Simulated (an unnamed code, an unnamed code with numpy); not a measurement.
# Electron–phonon renormalisation of the gap of BN, part 3 of 4

Wanted: the zero-point renormalisation and temperature dependence of the gap of BN.

unnamed code; DFT LDA, scalar-relativistic, plane waves, PAW.

So far, gap on the ground-state mesh (eV): step 2 (run at the given cell) 4.35; step 3 (curvature at the band edges) 4.35; step 6 (frozen phonon, amplitude 0.12864 amu½ Å) 3.88; step 9 (phonons) 4.35. Also highest frequency (cm⁻¹): step 9 1251.

**10. The crystal at rest, 54 atoms**

System of this step: BN. The cell holds 54 atoms: 27 B and 27 N. Its edges and angles: a = 7.692 Å, b = 7.692 Å, c = 7.692 Å, α = 60.0°, β = 60.0°, γ = 60.0°. It derives from BN, repeated 3×3×3.

input.yaml

```yaml
crystal:
  lattice:
    - [0.0, 5.439003, 5.439003]
    - [5.439003, 0.0, 5.439003]
    - [5.439003, 5.439003, 0.0]
  atoms:
    - { symbol: B, position: [0.0, 0.0, 0.0] }
    - { symbol: B, position: [0.3333333333, 0.0, 0.0] }
    - { symbol: B, position: [0.6666666667, 0.0, 0.0] }
    - { symbol: B, position: [0.0, 0.3333333333, 0.0] }
    - { symbol: B, position: [0.3333333333, 0.3333333333, 0.0] }
    - { symbol: B, position: [0.6666666667, 0.3333333333, 0.0] }
    - { symbol: B, position: [0.0, 0.6666666667, 0.0] }
    - { symbol: B, position: [0.3333333333, 0.6666666667, 0.0] }
    - { symbol: B, position: [0.6666666667, 0.6666666667, 0.0] }
    - { symbol: B, position: [0.0, 0.0, 0.3333333333] }
    - { symbol: B, position: [0.3333333333, 0.0, 0.3333333333] }
    - { symbol: B, position: [0.6666666667, 0.0, 0.3333333333] }
    - { symbol: B, position: [0.0, 0.3333333333, 0.3333333333] }
    - { symbol: B, position: [0.3333333333, 0.3333333333, 0.3333333333] }
    - { symbol: B, position: [0.6666666667, 0.3333333333, 0.3333333333] }
    - { symbol: B, position: [0.0, 0.6666666667, 0.3333333333] }
    - { symbol: B, position: [0.3333333333, 0.6666666667, 0.3333333333] }
    - { symbol: B, position: [0.6666666667, 0.6666666667, 0.3333333333] }
    - { symbol: B, position: [0.0, 0.0, 0.6666666667] }
    - { symbol: B, position: [0.3333333333, 0.0, 0.6666666667] }
    - { symbol: B, position: [0.6666666667, 0.0, 0.6666666667] }
    - { symbol: B, position: [0.0, 0.3333333333, 0.6666666667] }
    - { symbol: B, position: [0.3333333333, 0.3333333333, 0.6666666667] }
    - { symbol: B, position: [0.6666666667, 0.3333333333, 0.6666666667] }
    - { symbol: B, position: [0.0, 0.6666666667, 0.6666666667] }
    - { symbol: B, position: [0.3333333333, 0.6666666667, 0.6666666667] }
    - { symbol: B, position: [0.6666666667, 0.6666666667, 0.6666666667] }
    - { symbol: "N", position: [0.0833333333, 0.0833333333, 0.0833333333] }
    - { symbol: "N", position: [0.4166666667, 0.0833333333, 0.0833333333] }
    - { symbol: "N", position: [0.75, 0.0833333333, 0.0833333333] }
    - { symbol: "N", position: [0.0833333333, 0.4166666667, 0.0833333333] }
    - { symbol: "N", position: [0.4166666667, 0.4166666667, 0.0833333333] }
    - { symbol: "N", position: [0.75, 0.4166666667, 0.0833333333] }
    - { symbol: "N", position: [0.0833333333, 0.75, 0.0833333333] }
    - { symbol: "N", position: [0.4166666667, 0.75, 0.0833333333] }
    - { symbol: "N", position: [0.75, 0.75, 0.0833333333] }
    - { symbol: "N", position: [0.0833333333, 0.0833333333, 0.4166666667] }
    - { symbol: "N", position: [0.4166666667, 0.0833333333, 0.4166666667] }
    - { symbol: "N", position: [0.75, 0.0833333333, 0.4166666667] }
    - { symbol: "N", position: [0.0833333333, 0.4166666667, 0.4166666667] }
    - { symbol: "N", position: [0.4166666667, 0.4166666667, 0.4166666667] }
    - { symbol: "N", position: [0.75, 0.4166666667, 0.4166666667] }
    - { symbol: "N", position: [0.0833333333, 0.75, 0.4166666667] }
    - { symbol: "N", position: [0.4166666667, 0.75, 0.4166666667] }
    - { symbol: "N", position: [0.75, 0.75, 0.4166666667] }
    - { symbol: "N", position: [0.0833333333, 0.0833333333, 0.75] }
    - { symbol: "N", position: [0.4166666667, 0.0833333333, 0.75] }
    - { symbol: "N", position: [0.75, 0.0833333333, 0.75] }
    - { symbol: "N", position: [0.0833333333, 0.4166666667, 0.75] }
    - { symbol: "N", position: [0.4166666667, 0.4166666667, 0.75] }
    - { symbol: "N", position: [0.75, 0.4166666667, 0.75] }
    - { symbol: "N", position: [0.0833333333, 0.75, 0.75] }
    - { symbol: "N", position: [0.4166666667, 0.75, 0.75] }
    - { symbol: "N", position: [0.75, 0.75, 0.75] }
kpoints:
  mp_grid: { grid: [2, 2, 2] }
hamiltonian:
  xc: lda
scf:
  occupations: { method: gaussian, width: 0.01 }
  n_extra_bands: 13
output:
  stress: true
  eigenvalues: true
  eigenstates:
    kpoints: [[0.0, 0.0, 0.0], [0.0, 0.5, 0.5], [0.5, 0.0, 0.5], [0.5, 0.5, 0.0]]
```

Command:

```sh
$ dft run input.yaml --threads 8 --pin off --max-ram 16384MiB --backend cpu --events-out ev --progress --plain --runs-dir out
```

Numbers of over 12 decimals in the logs are rounded to 6 here.

The program printed:

```text
[...]
Crystal: 54 atoms, lattice volume = 321.801 Å³
Basis set: ecut = 420 eV, 6231 PW (Γ)
Bands: 121, of which v1, the nominal top of the filled ones, is band 108 counted from 1 (107 counted from 0)
Symmetry: 648 space group operations
[...]
k-points: 3 of 8
[...]
-0.000000       0.000000     -14.153860
  P = ⅓ Tr σ = -14.1539 GPa (-141.539 kbar)
--- Band table (eV) ---
  k-point 0: bands = [... 104 lower, 9.2271, 10.7797, 10.7797, 10.7797, 16.3577, 16.3577, 16.3577, 16.3577, ... 9 higher]
  k-point 1: bands = [... 104 lower, 10.1632, 10.1632, 10.1632, 10.1632, 16.8845, 16.8845, 16.8845, 16.8845, ... 9 higher]
  k-point 2: bands = [... 104 lower, 9.9288, 9.9288, 9.9288, 9.9288, 15.1271, 18.3837, 18.3837, 18.3968, ... 9 higher]
[key lines of the parts left out:]
SCF converged after 6 iterations
Free energy (F): -14214.001393 eV
Fermi energy:    12.953399 eV
```

It took 6.2 s on 8 threads of Intel Xeon at 2.70GHz, shared host; peak memory 1.3 GiB; 38 s of CPU time.

Numbers from this step:

```
free energy     : -14214.0014 eV
pressure        : -14.15 GPa
energy per atom : -263.2222 eV
```

The run ends at a pressure of -14.15 GPa.

**11. Displaced supercell, sign 1**

All modes are displaced at once by their r.m.s. amplitudes at 0 K with random signs.

input.yaml

```yaml
crystal:
  lattice:
    - [0.0, 5.439003, 5.439003]
    - [5.439003, 0.0, 5.439003]
    - [5.439003, 5.439003, 0.0]
  atoms:
    - { symbol: B, position: [0.0036685289, -0.0022493381, 0.0003325906] }
    - { symbol: B, position: [0.3231645617, 0.0030337812, -0.0075149663] }
    - { symbol: B, position: [0.6629804897, 0.0049787065, 0.004680869] }
    - { symbol: B, position: [0.0054181173, 0.3381292579, -0.0052959086] }
    - { symbol: B, position: [0.3342742508, 0.3277445816, 0.0090982801] }
    - { symbol: B, position: [0.6611915719, 0.3304785153, 0.0029070855] }
    - { symbol: B, position: [0.0104709536, 0.666576947, -0.0004590756] }
    - { symbol: B, position: [0.3411101467, 0.6503579113, -0.0008802946] }
    - { symbol: B, position: [0.6657515173, 0.655965343, 0.0065044178] }
    - { symbol: B, position: [-0.0002008329, 0.0094151853, 0.3436423985] }
    - { symbol: B, position: [0.328016423, 0.0030423232, 0.340501666] }
    - { symbol: B, position: [0.6587657904, 0.0053104338, 0.3387549586] }
    - { symbol: B, position: [0.0077475698, 0.3251232302, 0.3342075067] }
    - { symbol: B, position: [0.3400755795, 0.3280865308, 0.3350092192] }
    - { symbol: B, position: [0.6891134421, 0.3226497524, 0.3233719511] }
    - { symbol: B, position: [0.0108757084, 0.6717170804, 0.3228784258] }
    - { symbol: B, position: [0.3343392182, 0.6603075832, 0.3414932416] }
    - { symbol: B, position: [0.6628762373, 0.6804408389, 0.3220670044] }
    - { symbol: B, position: [0.0022625375, 0.008899077, 0.6691582283] }
    - { symbol: B, position: [0.3430513021, -0.0070511838, 0.6735702639] }
    - { symbol: B, position: [0.6606280607, 0.0092802365, 0.6576188388] }
    - { symbol: B, position: [-0.0008397678, 0.3352457907, 0.6654086851] }
    - { symbol: B, position: [0.3333400443, 0.3316629045, 0.6621887505] }
    - { symbol: B, position: [0.6721673329, 0.3403711927, 0.6508528492] }
    - { symbol: B, position: [-0.0020809691, 0.6673990656, 0.6617582347] }
    - { symbol: B, position: [0.3225001899, 0.6714602527, 0.6613018945] }
    - { symbol: B, position: [0.6691172726, 0.6592461297, 0.6743737103] }
    - { symbol: "N", position: [0.0713007197, 0.0842131033, 0.0950420377] }
    - { symbol: "N", position: [0.4076629454, 0.0796386559, 0.0863250701] }
    - { symbol: "N", position: [0.7493802621, 0.0801427571, 0.0821082095] }
    - { symbol: "N", position: [0.0779993579, 0.4208876617, 0.0850785143] }
    - { symbol: "N", position: [0.4170502454, 0.4122370787, 0.0889953915] }
    - { symbol: "N", position: [0.7494560097, 0.4202363656, 0.0841217929] }
    - { symbol: "N", position: [0.0857476794, 0.7405638772, 0.0845114106] }
    - { symbol: "N", position: [0.4121542122, 0.7564784814, 0.0864377699] }
    - { symbol: "N", position: [0.7530319132, 0.7471456386, 0.0820543604] }
    - { symbol: "N", position: [0.091632246, 0.0938304178, 0.4138145408] }
    - { symbol: "N", position: [0.4179356879, 0.0834690798, 0.4262949043] }
    - { symbol: "N", position: [0.7523135314, 0.0939291083, 0.4149281529] }
    - { symbol: "N", position: [0.0766815767, 0.4094127454, 0.4233678879] }
    - { symbol: "N", position: [0.4168253209, 0.4149264093, 0.4071516783] }
    - { symbol: "N", position: [0.7551827055, 0.4231602761, 0.405114876] }
    - { symbol: "N", position: [0.0851676635, 0.7493869309, 0.404204411] }
    - { symbol: "N", position: [0.4115232641, 0.7514579178, 0.4121417519] }
    - { symbol: "N", position: [0.7348863749, 0.7523446173, 0.4216731083] }
    - { symbol: "N", position: [0.0847034354, 0.078565901, 0.7581918425] }
    - { symbol: "N", position: [0.4162764555, 0.0856960666, 0.7498028649] }
    - { symbol: "N", position: [0.7478947578, 0.0861151096, 0.7539663764] }
    - { symbol: "N", position: [0.083424487, 0.418760399, 0.7458862717] }
    - { symbol: "N", position: [0.4201921774, 0.4185723936, 0.7482000365] }
    - { symbol: "N", position: [0.744840094, 0.4163936595, 0.7602286075] }
    - { symbol: "N", position: [0.0813575063, 0.7476289127, 0.7447515576] }
    - { symbol: "N", position: [0.4184657881, 0.7460612174, 0.7498703383] }
    - { symbol: "N", position: [0.7562090178, 0.7405803566, 0.7453594094] }
kpoints:
  mp_grid: { grid: [2, 2, 2] }
hamiltonian:
  xc: lda
scf:
  occupations: { method: gaussian, width: 0.01 }
  n_extra_bands: 13
output:
  stress: true
  eigenvalues: true
  eigenstates:
    kpoints: [[0.0, 0.0, 0.0], [0.0, 0.5, 0.5], [0.5, 0.0, 0.5], [0.5, 0.5, 0.0]]
```

The program printed:

```text
[...]
Crystal: 54 atoms, lattice volume = 321.801 Å³
Basis set: ecut = 420 eV, 6231 PW (Γ)
Bands: 121, of which v1, the nominal top of the filled ones, is band 108 counted from 1 (107 counted from 0)
Symmetry: 1 space group operations
[...]
k-points: 8
[...]
SCF iter   1: F=—  HF=-14209.908726 eV  |F-HF|=—  |Δ(HF+E_count)|=         —  Δρ=7.52e-3  dr2=1.38e-1  ethr=1.77e-3  ⟨swp⟩=6.8  Hψ=4651  notcnv=0  defer=3
[...]
SCF iter   7: F=-14209.866514 eV  HF=-14209.866514 eV  |F-HF|=8.61e-9  |Δ(HF+E_count)|=   8.26e-9  Δρ=2.20e-6  dr2=1.17e-8  ethr=4.63e-11  ⟨swp⟩=12.9  Hψ=3910  notcnv=0
SCF 1 converged in 7 iterations: F = -14209.866514 eV  dr2 = 1.17e-8
[...]
SCF converged after 7 iterations
Free energy (F): -14209.866514 eV
[...]
Internal energy: -14209.866514 eV  (E = F + TS)
E sigma→0 (E₀):  -14209.866514 eV
Fermi energy:    13.007369 eV
[...]
--- Stress (GPa, compression-positive) ---
      -11.260594      -0.423755       0.767256
       -0.423755     -11.271562       0.180715
        0.767256       0.180715     -11.124223
  P = ⅓ Tr σ = -11.2188 GPa (-112.188 kbar)
--- Band table (eV; the first three rows and the last of 8) ---
  k-point 0: bands = [... 104 lower, 9.8476, 10.7880, 10.8514, 11.0511, 15.8277, 15.9829, 16.1399, 16.2887, ... 9 higher]
  k-point 1: bands = [... 104 lower, 10.0433, 10.3230, 10.3707, 10.4937, 16.2589, 16.5500, 16.6428, 16.7119, ... 9 higher]
  k-point 2: bands = [... 104 lower, 10.0433, 10.1837, 10.3432, 10.5951, 16.3717, 16.4492, 16.6555, 16.8548, ... 9 higher]
  k-point 7: bands = [... 104 lower, 10.0847, 10.2979, 10.3889, 10.5167, 16.3144, 16.5552, 16.7392, 16.7989, ... 9 higher]
```

Elapsed: 10 s, on 8 threads; peak memory 1.9 GiB; 65 s of CPU time.

This step gave:

```
free energy     : -14209.8665 eV
pressure        : -11.22 GPa
energy per atom : -263.1457 eV
```

From the run's Fermi level; bands 1 to 108 are filled. Levels at the listed points:

```
 k1   k2   k3  band 106 (eV)  band 107 (eV)  band 108 (eV)  band 109 (eV)  band 110 (eV)  band 111 (eV)
  0    0    0         -2.219         -2.156         -1.956           2.82          2.976          3.133
  0  0.5  0.5         -2.982         -2.916         -2.822          2.016           4.67           4.92
0.5    0  0.5             -3         -2.949         -2.698          1.956          4.782           4.91
0.5  0.5    0         -3.074         -2.937         -2.682          1.977          4.857           4.96
```

The run ends at a pressure of -11.22 GPa.

**12. Displaced supercell, sign -1**

The mirror configuration, which cancels the odd orders.

input.yaml

```yaml
crystal:
  lattice:
    - [0.0, 5.439003, 5.439003]
    - [5.439003, 0.0, 5.439003]
    - [5.439003, 5.439003, 0.0]
  atoms:
    - { symbol: B, position: [-0.0036685289, 0.0022493381, -0.0003325906] }
    - { symbol: B, position: [0.343502105, -0.0030337812, 0.0075149663] }
    - { symbol: B, position: [0.6703528436, -0.0049787065, -0.004680869] }
    - { symbol: B, position: [-0.0054181173, 0.3285374088, 0.0052959086] }
    - { symbol: B, position: [0.3323924158, 0.3389220851, -0.0090982801] }
    - { symbol: B, position: [0.6721417614, 0.3361881514, -0.0029070855] }
    - { symbol: B, position: [-0.0104709536, 0.6667563864, 0.0004590756] }
    - { symbol: B, position: [0.3255565199, 0.6829754221, 0.0008802946] }
    - { symbol: B, position: [0.667581816, 0.6773679903, -0.0065044178] }
    - { symbol: B, position: [0.0002008329, -0.0094151853, 0.3230242681] }
    - { symbol: B, position: [0.3386502437, -0.0030423232, 0.3261650006] }
    - { symbol: B, position: [0.674567543, -0.0053104338, 0.3279117081] }
    - { symbol: B, position: [-0.0077475698, 0.3415434365, 0.33245916] }
    - { symbol: B, position: [0.3265910872, 0.3385801359, 0.3316574475] }
    - { symbol: B, position: [0.6442198912, 0.3440169142, 0.3432947155] }
    - { symbol: B, position: [-0.0108757084, 0.6616162529, 0.3437882409] }
    - { symbol: B, position: [0.3323274485, 0.6730257501, 0.3251734251] }
    - { symbol: B, position: [0.670457096, 0.6528924944, 0.3445996623] }
    - { symbol: B, position: [-0.0022625375, -0.008899077, 0.6641751051] }
    - { symbol: B, position: [0.3236153646, 0.0070511838, 0.6597630694] }
    - { symbol: B, position: [0.6727052726, -0.0092802365, 0.6757144946] }
    - { symbol: B, position: [0.0008397678, 0.331420876, 0.6679246482] }
    - { symbol: B, position: [0.3333266223, 0.3350037622, 0.6711445829] }
    - { symbol: B, position: [0.6611660005, 0.326295474, 0.6824804841] }
    - { symbol: B, position: [0.0020809691, 0.6659342677, 0.6715750986] }
    - { symbol: B, position: [0.3441664768, 0.6618730806, 0.6720314388] }
    - { symbol: B, position: [0.6642160607, 0.6740872036, 0.6589596231] }
    - { symbol: "N", position: [0.095365947, 0.0824535633, 0.071624629] }
    - { symbol: "N", position: [0.4256703879, 0.0870280108, 0.0803415966] }
    - { symbol: "N", position: [0.7506197379, 0.0865239096, 0.0845584572] }
    - { symbol: "N", position: [0.0886673088, 0.4124456716, 0.0815881524] }
    - { symbol: "N", position: [0.4162830879, 0.4210962547, 0.0776712751] }
    - { symbol: "N", position: [0.7505439903, 0.4130969678, 0.0825448738] }
    - { symbol: "N", position: [0.0809189873, 0.7594361228, 0.0821552561] }
    - { symbol: "N", position: [0.4211791212, 0.7435215186, 0.0802288968] }
    - { symbol: "N", position: [0.7469680868, 0.7528543614, 0.0846123063] }
    - { symbol: "N", position: [0.0750344207, 0.0728362488, 0.4195187925] }
    - { symbol: "N", position: [0.4153976454, 0.0831975869, 0.4070384291] }
    - { symbol: "N", position: [0.7476864686, 0.0727375584, 0.4184051804] }
    - { symbol: "N", position: [0.08998509, 0.423920588, 0.4099654454] }
    - { symbol: "N", position: [0.4165080124, 0.418406924, 0.426181655] }
    - { symbol: "N", position: [0.7448172945, 0.4101730572, 0.4282184573] }
    - { symbol: "N", position: [0.0814990032, 0.7506130691, 0.4291289223] }
    - { symbol: "N", position: [0.4218100692, 0.7485420822, 0.4211915814] }
    - { symbol: "N", position: [0.7651136251, 0.7476553827, 0.4116602251] }
    - { symbol: "N", position: [0.0819632313, 0.0881007656, 0.7418081575] }
    - { symbol: "N", position: [0.4170568779, 0.0809706001, 0.7501971351] }
    - { symbol: "N", position: [0.7521052422, 0.0805515571, 0.7460336236] }
    - { symbol: "N", position: [0.0832421796, 0.4145729343, 0.7541137283] }
    - { symbol: "N", position: [0.4131411559, 0.4147609397, 0.7517999635] }
    - { symbol: "N", position: [0.755159906, 0.4169396738, 0.7397713925] }
    - { symbol: "N", position: [0.0853091604, 0.7523710873, 0.7552484424] }
    - { symbol: "N", position: [0.4148675452, 0.7539387826, 0.7501296617] }
    - { symbol: "N", position: [0.7437909822, 0.7594196434, 0.7546405906] }
kpoints:
  mp_grid: { grid: [2, 2, 2] }
hamiltonian:
  xc: lda
scf:
  occupations: { method: gaussian, width: 0.01 }
  n_extra_bands: 13
output:
  stress: true
  eigenvalues: true
  eigenstates:
    kpoints: [[0.0, 0.0, 0.0], [0.0, 0.5, 0.5], [0.5, 0.0, 0.5], [0.5, 0.5, 0.0]]
```

The program printed:

```text
[...]
Crystal: 54 atoms, lattice volume = 321.801 Å³
Basis set: ecut = 420 eV, 6231 PW (Γ)
Bands: 121, of which v1, the nominal top of the filled ones, is band 108 counted from 1 (107 counted from 0)
Symmetry: 1 space group operations
[...]
k-points: 8
[...]
k-point 0: bands = [... 104 lower, 9.8106, 10.7407, 10.9302, 11.0429, 15.7939, 16.0641, 16.0881, 16.2492, ... 9 higher]
  k-point 1: bands = [... 104 lower, 10.1074, 10.1825, 10.2632, 10.5678, 16.3474, 16.4221, 16.7070, 16.8345, ... 9 higher]
  k-point 2: bands = [... 104 lower, 9.8776, 10.2629, 10.4357, 10.5271, 16.3612, 16.5212, 16.6392, 16.7224, ... 9 higher]
  k-point 7: bands = [... 104 lower, 10.0243, 10.2603, 10.3061, 10.4449, 16.4144, 16.4780, 16.6903, 16.7538, ... 9 higher]
[key lines of the parts left out:]
SCF converged after 7 iterations
Free energy (F): -14209.831031 eV
Fermi energy:    13.008697 eV
P = ⅓ Tr σ = -11.1986 GPa (-111.986 kbar)
```

It took 10 s on 8 threads; peak memory 1.9 GiB.

This step gave:

| Property | Result |
| --- | --- |
| free energy | -14209.8310 eV |
| pressure | -11.20 GPa |
| energy per atom | -263.1450 eV |

The run ends at a pressure of -11.20 GPa.

**13. The gap's renormalisation**

Each thermal configuration displaces all atoms of the supercell along all modes at once, with r.m.s. amplitudes and random signs, and is paired with its mirror image. A pair's edges are averaged and taken against the cell at rest. The pairs give the spread. Only the first pair of displaced runs is shown.

This step: DFT LDA, scalar-relativistic, plane waves, PAW (unnamed code with numpy post-processing).

This step gave:

| Quantity | Value |
| --- | --- |
| gap at rest | 4.347 eV |
| modes left out | 0 |
| atoms | 54 |
| zero point renormalisation | -237.2 meV |
| Fröhlich term left out | -140.5 meV at 0 K: isotropic Froehlich term of the waves longer than the supercell, not in the shifts above |

Fixed cell; edges from the mean electrostatic potential; means over the degenerate sets; no Froehlich term for waves longer than the supercell. Renormalisation, by row:

```
T (K)  pairs of lines  gap shift (meV)  standard error (meV)  valence edge (meV)  conduction edge (meV)  potential energy (meV/atom)  harmonic value (meV/atom)  pressure change (GPa)
    0               4           -237.2                   7.1               114.3                   -123                        76.96                      76.69                   3.03
  300               4           -242.6                   7.4               116.3                 -126.3                        80.64                      80.38                   3.11
  600               4           -288.4                   9.2               136.1                 -152.3                        101.7                      101.4                    3.8
```

Electron-phonon part at fixed cell. The gap by temperature:

```
temperature (K)  gap (eV)
              0      4.11
            300      4.10
            600      4.06
```

(Part 3 of 4 ends here.)

[Launcher and loader lines and one remark on files are left out of these logs.]

[Logs are printed without paths, hosts, clocks, repeated set-up lines and the standing remarks that a program may print on its own settings, such as how far it seeks lower states.]

[Hosts, paths, dates, database ids (printed as entryN), source tags and the programs' standing remarks are cut or masked in the printed files.]
